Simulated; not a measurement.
# Phonons of ZrO2 (P4_2/nmc) against volume, part 2 of 3

Wanted: Grüneisen parameters and pressure coefficients of the modes of ZrO2 (P4_2/nmc).

DFT PBE, scalar-relativistic, plane waves, PAW; PAW set soft_1.

So far: The starting structure; Relaxation.

### 3. Tight relaxation

Phonons need small forces and stress, so the relaxation is finished with tight tolerances on 8×8×6 k points.

input.yaml

```yaml
crystal:
  lattice:
    - [3.6208123527, 0.0, 0.0]
    - [0.0, 3.6208123527, 0.0]
    - [0.0, 0.0, 5.2841463215]
  atoms:
    - { symbol: O, position: [0.0, 0.5, 0.1925100977] }
    - { symbol: O, position: [0.0, 0.5, 0.6925100977] }
    - { symbol: O, position: [0.5, 0.0, 0.3074899023] }
    - { symbol: O, position: [0.5, 0.0, 0.8074899023] }
    - { symbol: Zr, position: [0.0, 0.0, 0.0] }
    - { symbol: Zr, position: [0.5, 0.5, 0.5] }
kpoints:
  mp_grid: { grid: [8, 8, 6] }
hamiltonian:
  xc: pbe
  pseudopotentials: { kind: paw, paw: { folder: soft_1 } }
scf:
  occupations: { method: fixed }
output:
  forces: true
  stress: true
  eigenvalues: true
relax:
  adjacent_minimum: "off"
  f_tol: 0.001
  max_steps: 60
  cell: { stress_tol: 0.01 }
```

Started as:

```
$ dft run input.yaml --threads 4 --pin off --max-ram 16384MiB --backend cpu --events-out ev --progress --plain --runs-dir out
```

Numbers of over 12 decimals in the logs are rounded to 6 here.

The log of the run:

```text
[...]
Crystal: 6 atoms, lattice volume = 69.277 Å³
Basis set: ecut = 420 eV, 1345 PW (Γ), exchange–correlation on 50×50×72 points (8 copies of the dense FFT grid, shifted against one another)
Bands: 30, of which v1, the nominal top of the filled ones, is band 24 counted from 1 (23 counted from 0)
Symmetry: 16 space group operations
[...]
k-points: 60 of 384
[...]
cell:  # Å, volume = 69.2766 Å³
    - [3.6208123527, 0.0, 0.0]
    - [0.0, 3.6208123527, 0.0]
    - [0.0, 0.0, 5.2841463215]
  atoms:
    - { symbol: O, position: [0.0, 0.5, 0.1925100977] }
    - { symbol: O, position: [0.0, 0.5, 0.692510] }
    - { symbol: O, position: [0.5, 0.0, 0.307490] }
    - { symbol: O, position: [0.5, 0.0, 0.807490] }
    - { symbol: Zr, position: [0.0, 0.0, 0.0] }
    - { symbol: Zr, position: [0.5, 0.5, 0.5] }
[key lines of the parts left out:]
SCF converged after 5 iterations
Free energy (F): -10647.919703 eV
Fermi energy:    10.673314 eV
P = ⅓ Tr σ = 0.0057 GPa (0.057 kbar)
```

It took 4.5 s on 4 threads of Arm Neoverse V1, shared host; peak memory 0.43 GiB; 17 s of CPU time.

Little changed from the start: no atom moved by 0.005 Å and no cell edge by 0.1 %.

This step gave:

| Item | Value |
| --- | --- |
| pressure | 0.005745 GPa |
| gap on the k-mesh | 4.046 eV |

The largest force component left is 0.0059 meV/Å and the pressure is 0.006 GPa, within the tolerances set. The cell now holds 11.55 Å³/atom.

### 4. Zone-centre response at rest

The modes at rest are the reference of the series, and the response to a field gives the dielectric tensor and the Born charges.

input.yaml, as its differences from that of step 3:

```diff
@@ -20,9 +20,7 @@
 output:
-  forces: true
-  stress: true
   eigenvalues: true
-relax:
-  adjacent_minimum: "off"
-  f_tol: 0.001
-  max_steps: 60
-  cell: { stress_tol: 0.01 }
+phonons:
+  method: dfpt
+  dielectric: true
+  rigid_motions: translations
+  raman: true
```

The log of the run:

```text
[...]
Crystal: 6 atoms, lattice volume = 69.277 Å³
Basis set: ecut = 420 eV, 1345 PW (Γ), exchange–correlation on 60×60×72 points (8 copies of the dense FFT grid, shifted against one another)
Bands: 30, of which v1, the nominal top of the filled ones, is band 24 counted from 1 (23 counted from 0)
Symmetry: 16 space group operations
k-points: 196 of 384 (irreducible under 1 space group operation, time reversal used)
[...]
SCF iter   1: F=—  HF=-10648.077587 eV  |F-HF|=—  |Δ(HF+E_count)|=         —  Δρ=5.73e-2  dr2=2.08e0  ethr=3.10e-3  ⟨swp⟩=4.0  Hψ=21878  notcnv=0  defer=398
[...]
SCF iter   9: F=-10647.919703 eV  HF=-10647.919703 eV  |F-HF|=1.29e-10  |Δ(HF+E_count)|=   6.06e-9  Δρ=3.20e-7  dr2=4.76e-11  ethr=1.00e-12  ⟨swp⟩=10.9  Hψ=39357  notcnv=0
SCF 1 converged in 9 iterations: F = -10647.919703 eV  dr2 = 4.76e-11
[...]
DFPT response loops at Γ: preconditioner auto → Resta (q_TF=auto, 2.566 Å⁻¹)  ε∞=3.9 (no band partly filled); β = 1.00, the filter's whole step (`scf.mixing.beta` (0.50) is not read by the response loops at its default; to damp them type it under 1.00, their step now; it binds the ground state too); Broyden in place of MSR1
── the response to a field inside a basis, on 8×8×6 k-points: an SCF that follows is theirs, and a resumed run solves both again ──
Bands: 25, of which v1, the nominal top of the filled ones, is band 24 counted from 1 (23 counted from 0)
k-points: 30 of 384
[...]
Eigensolver: Dense (30 Hₖ)
SCF iter   1: F=—  HF=-10647.906045 eV  |F-HF|=—  |Δ(HF+E_count)|=         —  Δρ=2.95e-4  dr2=1.19e-5  ethr=1.00e-1
[...]
SCF iter   6: F=-10647.906051 eV  HF=-10647.906051 eV  |F-HF|=2.91e-11  |Δ(HF+E_count)|=  2.47e-10  Δρ=1.49e-7  dr2=1.85e-11  ethr=1.00e-12
SCF 1 converged in 6 iterations: F = -10647.906051 eV  dr2 = 1.85e-11
DFPT response loops at Γ: preconditioner auto → none (the input reference at scf.mixing.eps_inf says where Resta's filter doesn't serve); β = 0.50; Broyden in place of MSR1
[...]
SCF converged after 9 iterations
Free energy (F): -10647.919703 eV
[...]
Internal energy: -10647.919703 eV  (E = F + TS)
E sigma→0 (E₀):  -10647.919703 eV
Fermi energy:    10.673314 eV
[...]
--- Band table (eV; the first three rows and the last of 196) ---
  k-point 0: bands = [... 20 lower, 9.8142, 10.5069, 10.5775, 10.5775, 14.7193, 15.2415, 15.8322, 16.1133, ... 2 higher]
  k-point 1: bands = [... 20 lower, 9.5911, 10.1098, 10.5955, 10.5955, 14.7833, 15.3486, 15.7443, 16.0844, ... 2 higher]
  k-point 2: bands = [... 20 lower, 9.9334, 9.9334, 10.6320, 10.6320, 14.9645, 15.5162, 15.6170, 16.0461, ... 2 higher]
  k-point 195: bands = [... 20 lower, 9.1590, 9.1590, 10.5511, 10.5511, 15.7628, 15.7628, 16.3883, 16.3883, ... 2 higher]
--- Phonons (Γ-DFPT): 5 representative perturbations + reference, on 196 of 384 k-points (Σ response iterations 17) ---
  k mesh reduced under 1 symmetry operation, with k and −k counted as one. Each operation leaves every solved perturbation unchanged. A smaller set is not considered because the run solves the response to a homogeneous field
  ASR residual: 1.230e-4 → 0.000e0 eV/Å²; symmetrization residual: 3.396e-6 eV/Å²
  ASR residual per site (eV/Å²): 2.19e-5 2.19e-5 2.19e-5 2.19e-5 1.23e-4 1.23e-4
  Γ frequencies (cm⁻¹): 0.00 0.00 0.00 73.49 73.49 121.55 121.55 278.75 301.48 319.92 410.71 410.71 424.10 424.10 572.25 613.52 618.49 618.49
  ε∞ (high-frequency dielectric tensor):
        5.721210     0.000000     0.000000
        0.000000     5.721210     0.000000
        0.000000     0.000000     4.981807
  ε⁰ (static dielectric tensor: ions relaxed, cell fixed):
      128.474071     0.000000    -0.000000
        0.000000   128.474071     0.000000
       -0.000000     0.000000    18.451932
  ε⁰ − ε∞ (ionic part):
      122.752861     0.000000    -0.000000
        0.000000   122.752861     0.000000
       -0.000000     0.000000    13.470125
  softest optical mode at Γ: 73.49 cm⁻¹; the repairs (sum rule, projections) moved no ω² at Γ by more than (1.19 cm⁻¹)²
  Born effective charges Z* (e; rows j = field, columns β = displacement):
    site 0:
        -2.00625   -0.00000    0.00000
         0.00000   -3.79233    0.00000
         0.00000    0.00000   -2.39736
    site 1:
        -3.79233    0.00000    0.00000
        -0.00000   -2.00625    0.00000
        -0.00000   -0.00000   -2.39736
    site 2:
        -2.00625   -0.00000    0.00000
         0.00000   -3.79233    0.00000
         0.00000   -0.00000   -2.39736
    site 3:
        -3.79233    0.00000    0.00000
        -0.00000   -2.00625    0.00000
         0.00000   -0.00000   -2.39736
    site 4:
         5.79858   -0.00000    0.00000
        -0.00000    5.79858    0.00000
         0.00000    0.00000    4.79471
    site 5:
         5.79858   -0.00000    0.00000
        -0.00000    5.79858    0.00000
        -0.00000    0.00000    4.79471
  Z* charge neutrality: 4.063e-5 e pre-enforcement
  k-mesh period / interband length: 29.0 Å / 1.29 Å = 22.47 at k = (0.0000, 0.0000, 0.0000), direct gap 4.142 eV — 14 or more, which is no proof of convergence
  Raman tensors (in the event stream and the table raman_tensors.tsv): an entry may err by 6.7e-2 Å², one of the second-order susceptibility by 3.8e-19 pm/V (basis, points and sum rule); their sum over the sites missed zero by 8.882e-16 Å² ahead of its enforcement
  optical modes at Γ without the LO–TO term, one row a degenerate level:
      ω (cm⁻¹)  modes    IR ((D/Å)²/amu)  static Raman (Å⁴/amu)  depolarisation
         73.49      2            40.0607                 0.0000               —
        121.55      2             0.0000                 2.6035           0.750
        278.75      1             0.0000                29.2820           0.750
        301.48      1             0.0000               121.0706           0.209
        319.92      1            44.7792                 0.0000               —
        410.71      2             0.0000                37.0589           0.750
        424.10      2           100.1253                 0.0000               —
        572.25      1             0.0000                11.4871           0.750
        613.52      1             0.0000                 0.0000               —
        618.49      2             0.0000               127.3258           0.750
  optical modes at Γ + LO–TO along q̂ = [1.0000, 0.0000, 0.0000]:
      ω (cm⁻¹)  modes    IR ((D/Å)²/amu)  static Raman (Å⁴/amu)  depolarisation
         73.49      1            20.0304                 0.0000               —
        121.55      2             0.0000                 2.6035           0.750
        204.71      1             1.9552                 0.0000               —
        278.75      1             0.0000                29.2820           0.750
        301.48      1             0.0000               121.0706           0.209
        319.92      1            44.7792                 0.0000               —
        410.71      2             0.0000                37.0589           0.750
        424.10      1            50.0627                 0.0000               —
        572.25      1             0.0000                11.4871           0.750
        613.52      1             0.0000                 0.0000               —
        618.49      2             0.0000               127.3258           0.750
        721.49      1            68.1378                 0.0000               —
  optical modes at Γ + LO–TO along q̂ = [0.0000, 1.0000, 0.0000]:
      ω (cm⁻¹)  modes    IR ((D/Å)²/amu)  static Raman (Å⁴/amu)  depolarisation
         73.49      1            20.0304                 0.0000               —
        121.55      2             0.0000                 2.6035           0.750
        204.71      1             1.9552                 0.0000               —
        278.75      1             0.0000                29.2820           0.750
        301.48      1             0.0000               121.0706           0.209
        319.92      1            44.7792                 0.0000               —
        410.71      2             0.0000                37.0589           0.750
        424.10      1            50.0627                 0.0000               —
        572.25      1             0.0000                11.4871           0.750
        613.52      1             0.0000                 0.0000               —
        618.49      2             0.0000               127.3258           0.750
        721.49      1            68.1378                 0.0000               —
  optical modes at Γ + LO–TO along q̂ = [0.0000, 0.0000, 1.0000]:
      ω (cm⁻¹)  modes    IR ((D/Å)²/amu)  static Raman (Å⁴/amu)  depolarisation
         73.49      2            40.0607                 0.0000               —
        121.55      2             0.0000                 2.6035           0.750
        278.75      1             0.0000                29.2820           0.750
        301.48      1             0.0000               121.0706           0.209
        410.71      2             0.0000                37.0589           0.750
        424.10      2           100.1253                 0.0000               —
        572.25      1             0.0000                11.4871           0.750
        613.52      1             0.0000                 0.0000               —
        615.70      1            44.7792                 0.0000               —
        618.49      2             0.0000               127.3258           0.750
```

The job ended after 5.1 min (4 threads; peak memory 1.9 GiB; 20 min of CPU time).

This step gave:

| Property | Result |
| --- | --- |
| sum-rule residual before enforcement | 1.23e-4 eV/Å² |
| miss of the charge sum rule | 4.06e-5 e |
| point group | 4/mmm |
| highest optical mode at the zone centre (no LO-TO term) | 618.5 cm⁻¹ |
| lowest optical zone-centre mode | 73.49 cm⁻¹ |
| mean high-frequency dielectric constant | 5.475 |
| largest Born charge (third of the trace) | 5.464 e |
| mean static dielectric constant | 91.80 |
| top of the zone-centre spectrum with the field | 721.5 cm⁻¹ |

Without the LO-TO term. Patterns of degenerate modes are one choice out of their space. The modes at Γ (shares of kinetic energy by element, %):

```tsv
mode	frequency (cm⁻¹)	symmetry	O %	Zr %
1	0.0	acoustic	26	74
2	0.0	acoustic	26	74
3	0.0	acoustic	26	74
4	73.5	Eu	86	14
5	73.5	Eu	86	14
6	121.5	Eg	4	96
7	121.5	Eg	4	96
8	278.8	B1g	12	88
9	301.5	A1g	100	0
10	319.9	A2u	74	26
11	410.7	Eg	98	2
12	410.7	Eg	98	2
13	424.1	Eu	88	12
14	424.1	Eu	88	12
15	572.2	B1g	88	12
16	613.5	B2u	100	0
17	618.5	Eg	98	2
18	618.5	Eg	98	2
```

Displacements in mode 4 (73.5 cm⁻¹), the largest set to 1:
```
O1  -0.07 -0.04  0.00
O2   0.00  1.00  0.00
O3  -0.07 -0.04  0.00
O4   0.00  1.00  0.00
Zr5  0.01 -0.17  0.00
Zr6  0.01 -0.17  0.00
```

Displacements in mode 17 (618.5 cm⁻¹), the largest set to 1:
```
O1   0.00  1.00  0.00
O2   0.00 -0.03  0.00
O3   0.00 -1.00  0.00
O4   0.00  0.03  0.00
Zr5  0.00 -0.06  0.00
Zr6  0.00  0.06  0.00
```

Optical modes at the zone centre, without and with the macroscopic field of the longitudinal modes; each column is sorted by frequency, so a row need not hold one and the same mode. Modes with and without the field, by row:

```tsv
rank among optical modes	no field (cm⁻¹)	q along (1, 0, 0) (cm⁻¹)	q along (0, 0, 1) (cm⁻¹)
1	73.5	73.5	73.5
2	73.5	121.5	73.5
3	121.5	121.5	121.5
4	121.5	204.7	121.5
5	278.8	278.8	278.8
6	301.5	301.5	301.5
7	319.9	319.9	410.7
8	410.7	410.7	410.7
9	410.7	410.7	424.1
10	424.1	424.1	424.1
11	424.1	572.2	572.2
12	572.2	613.5	613.5
13	613.5	618.5	615.7
14	618.5	618.5	618.5
15	618.5	721.5	618.5
```

Born charge (rows field, columns displacement) (e), principal values of the symmetric part by kind of site:

```tsv
atom	atoms with these values	low	middle	high	mean
O1	4	-3.79	-2.40	-2.01	-2.73
Zr5	2	4.79	5.80	5.80	5.46
```

In full for Zr5:

```
5.80 0.00 0.00
0.00 5.80 0.00
0.00 0.00 4.79
```

High-frequency dielectric tensor:

```
5.72 0.00 0.00
0.00 5.72 0.00
0.00 0.00 4.98
```

Static dielectric tensor (ions relaxed, fixed cell):

```
128.5   0.0   0.0
  0.0 128.5   0.0
  0.0   0.0  18.5
```

Transverse modes. Lines of the infrared spectrum (strongest = 100):

```tsv
position (cm⁻¹)	label	relative intensity
74	Eu	40
122	Eg	0.0
279	B1g	0.0
302	A1g	0.0
320	A2u	45
411	Eg	0.0
424	Eu	100
572	B1g	0.0
614	B2u	0.0
618	Eg	0.0
```

Activity x (w_L - w)^4 (n + 1)/w, 532 nm, 300 K; modes without the macroscopic field alone. Raman lines, with heights relative to the strongest:

```tsv
position (cm⁻¹)	label	relative intensity
74	Eu	0.0
122	Eg	10
279	B1g	27
302	A1g	100
320	A2u	0.0
411	Eg	20
424	Eu	0.0
572	B1g	3.9
614	B2u	0.0
618	Eg	39
```

Before it was imposed, the acoustic sum rule was missed by 1.2e-4 eV/Å² and the charge sum rule by 4.1e-5 e. Small misses are needed for a sound result but don't prove that mesh and cutoff are converged. The lowest optical mode is real, 73.5 cm⁻¹.

### 5. A member of the series: 1.06 times the volume at rest

The cell is set to 1.06 times the volume at rest, and shape and atoms relax at that volume.

input.yaml, the sections that differ from step 4:

```yaml
crystal:
  lattice:
    - [3.6757033144, 0.0, 0.0]
    - [0.0, 3.6757033144, 0.0]
    - [0.0, 0.0, 5.4351537876]
  atoms:
    - { symbol: O, position: [0.0, 0.5, 0.1833993259] }
    - { symbol: O, position: [0.0, 0.5, 0.6833993259] }
    - { symbol: O, position: [0.5, 0.0, 0.3166006741] }
    - { symbol: O, position: [0.5, 0.0, 0.8166006741] }
    - { symbol: Zr, position: [0.0, 0.0, 0.0] }
    - { symbol: Zr, position: [0.5, 0.5, 0.5] }
output:
  forces: true
  stress: true
  eigenvalues: true
relax:
  adjacent_minimum: "off"
  f_tol: 0.001
  max_steps: 60
  cell: { stress_tol: 0.01, fix: [volume] }
# kpoints, hamiltonian, scf: as in step 4
# phonons: removed
```

The log of the run:

```text
[...]
Crystal: 6 atoms, lattice volume = 73.433 Å³
Basis set: ecut = 420 eV, 1435 PW (Γ), exchange–correlation on 50×50×80 points (8 copies of the dense FFT grid, shifted against one another)
Bands: 30, of which v1, the nominal top of the filled ones, is band 24 counted from 1 (23 counted from 0)
Symmetry: 16 space group operations
[...]
k-points: 60 of 384
[...]
cell:  # Å, volume = 73.4332 Å³
    - [3.666407, 0.0, 0.0]
    - [0.0, 3.666407, 0.0]
    - [0.0, 0.0, 5.462751]
  atoms:
    - { symbol: O, position: [0, 0.5, 0.178922] }
    - { symbol: O, position: [0, 0.5, 0.678922] }
    - { symbol: O, position: [0.5, 0, 0.321078] }
    - { symbol: O, position: [0.5, 0, 0.821078] }
    - { symbol: Zr, position: [0, 0, 0] }
    - { symbol: Zr, position: [0.5, 0.5, 0.5] }
[key lines of the parts left out:]
SCF converged after 6 iterations
Free energy (F): -10647.815020 eV
Fermi energy:    9.738642 eV
P = ⅓ Tr σ = -7.4722 GPa (-74.722 kbar)
```

Elapsed: 18 s, on 4 threads; peak memory 0.44 GiB; 71 s of CPU time.

The steps of the relaxation:

```tsv
step	energy less that of the first step (eV)	largest force component (eV/Å)	pressure (GPa)	volume (Å³)
1	0.0000	0.1150	-9.02	73.43
2	-0.0043	0.0794	-8.38	73.43
3	-0.0056	0.0485	-7.20	73.43
4	-0.0066	0.0009	-7.47	73.43
5	-0.0066	0.0000	-7.48	73.43
6*	-0.0066	0.0000	-7.48	73.43
7	-0.0066	0.0000	-7.47	73.43
8*	-0.0066	0.0000	-7.47	73.43
```

Relaxation steps marked * repeat the geometry before them on a plane-wave basis chosen anew for their cell, so energy and pressure can jump there.

The run keeps the 16 symmetry operations that it works with, so distortions that break them were not tested.

```tsv
conventional cell, symmetrised	before	after	change
a (Å)	3.676	3.666	-0.3 %
b (Å)	3.676	3.666	-0.3 %
c (Å)	5.435	5.463	+0.5 %
volume (Å³/atom)	12.24	12.24	+0.0 %
```

The atoms that moved most (Å, as changes of fractional coordinates times the final cell):

```tsv
atom	dx	dy	dz	length
O2	0.000	0.000	-0.024	0.024
O1	0.000	0.000	-0.024	0.024
O3	0.000	0.000	0.024	0.024
O4	0.000	0.000	0.024	0.024
```

The relaxed structure:

```xyz
6
Lattice="3.6664 0.0000 0.0000 0.0000 3.6664 0.0000 0.0000 0.0000 5.4628" Properties=species:S:1:pos:R:3 pbc="T T T"
O     0.0000    1.8332    0.9774
O     0.0000    1.8332    3.7088
O     1.8332    0.0000    1.7540
O     1.8332    0.0000    4.4853
Zr    0.0000    0.0000    0.0000
Zr    1.8332    1.8332    2.7314
```

This step gave:

```
pressure          : -7.472 GPa
gap on the k-mesh : 4.022 eV
volume per atom   : 12.24 Å³
```

The largest force component left is 0.0075 meV/Å, at a pressure of -7.47 GPa.

[end of part 2 of 3]

[Logs are printed without paths, hosts, clocks, repeated set-up lines and the standing remarks that a program may print on its own settings, such as how far it seeks lower states.]

[Hosts, paths, dates, database ids (printed as entryN), source tags and the programs' standing remarks are cut or masked in the printed files.]
